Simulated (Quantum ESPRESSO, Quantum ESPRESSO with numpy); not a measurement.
## C (Diamond): strain of the first free axis against imposed strain, fitted and tested on a withheld row

System: C (Diamond), 2 C in the cell. From the study “C (Diamond) under biaxial strain, [001] free”.

Method: DFT PBEsol, scalar-relativistic, plane waves, GBRV ultrasoft pseudopotentials (Quantum ESPRESSO 7.5). Settings shared by all rows: cutoff 45 Ry, 8×8×8 k-mesh. Under compression the gap changes by -130 meV for each per cent of compression (line through 5 points, worst residual 1 meV). Under tension the gap changes by -352 meV for each per cent of tension (line through 5 points, worst residual 4 meV). The strain splits the valence top: the next level lies 98 meV below it at -0.5 % and 94 meV below it at +0.5 %. Without spin–orbit coupling, spacings that are not well above its splitting, and the hole masses, are not those of the real crystal. Semilocal functionals usually give gaps that are too small, and light masses that are too light along with them.

In-plane strain imposed, axis [001] free.

Results; the value marked ? is withheld:

| imposed strain | strain of the first free axis |
| --- | --- |
| -0.02 | 0.00534 |
| -0.015 | 0.00399 |
| -0.01 | 0.00266 |
| -0.005 | 0.00134 |
| 0 | 0.00003 |
| 0.005 | -0.00127 |
| 0.01 | -0.00256 |
| 0.015 | ? |
| 0.02 | -0.00511 |

Q: Choose a law, fit it, and give the withheld strain of the first free axis (imposed strain = 0.015).

**Law.** Within linear elasticity a free axis answers in proportion to the imposed strain x; a constant takes up the residual stress of the start and a quadratic term the anharmonic part. In symbols, η = c0 + c1 x + c2 x².

**Fit.** Least squares on 8 rows gives c0 = 2.9076e-5, c1 = -0.261136 and c2 = 0.212045.

| imposed strain | computed | fit | computed − fit |
| --- | --- | --- | --- |
| -0.02 | 0.00534 | 0.005337 | 0.000003 |
| -0.015 | 0.00399 | 0.003994 | -0.000004 |
| -0.01 | 0.00266 | 0.002662 | -0.000002 |
| -0.005 | 0.00134 | 0.001340 | 0.000000 |
| 0 | 0.00003 | 0.000029 | 0.000001 |
| 0.005 | -0.00127 | -0.001271 | 0.000001 |
| 0.01 | -0.00256 | -0.002561 | 0.000001 |
| 0.02 | -0.00511 | -0.005109 | -0.000001 |

The ratio is c1 = -0.261, which is −2C12/C11.

**Prediction.** At imposed strain = 0.015 the law predicts -0.003840. The computed value is -0.00385, 0.000010 below the prediction (0.3 % of it). The row lies between fitted rows, so this is an interpolation. The miss is 4.7 times the rms residual of the fit, 0.000002.

Measured cost of this study's runs, whether or not they are used above (Quantum ESPRESSO's pw.x, PBEsol, C, 2 atoms, cutoff 45 Ry), all on 3 MPI ranks of Intel Xeon at 2.80GHz (Skylake/Cascade Lake), shared host:

| run | k-mesh | dense mesh | runs | wall time |
| --- | --- | --- | --- | --- |
| SCF | 8×8×8 | – | 23 | 2.4 to 4.5 s each |
| cell relaxation | 8×8×8 | – | 1 | 5.3 s |
| states at fixed density | 16×16×16 | 16×16×16 | 1 | 9.6 s |
| bands at fixed density | – | – | 36 | 2.5 to 11 s each |
| states at fixed density | 12×12×12 | 12×12×12 | 8 | 4.5 to 6.4 s each |

Each time is that of one step. Some steps read the files of earlier runs, which need not all be listed here.

[Hosts, paths, dates, database ids (printed as entryN), source tags and the programs' standing remarks are cut or masked in the printed files.]
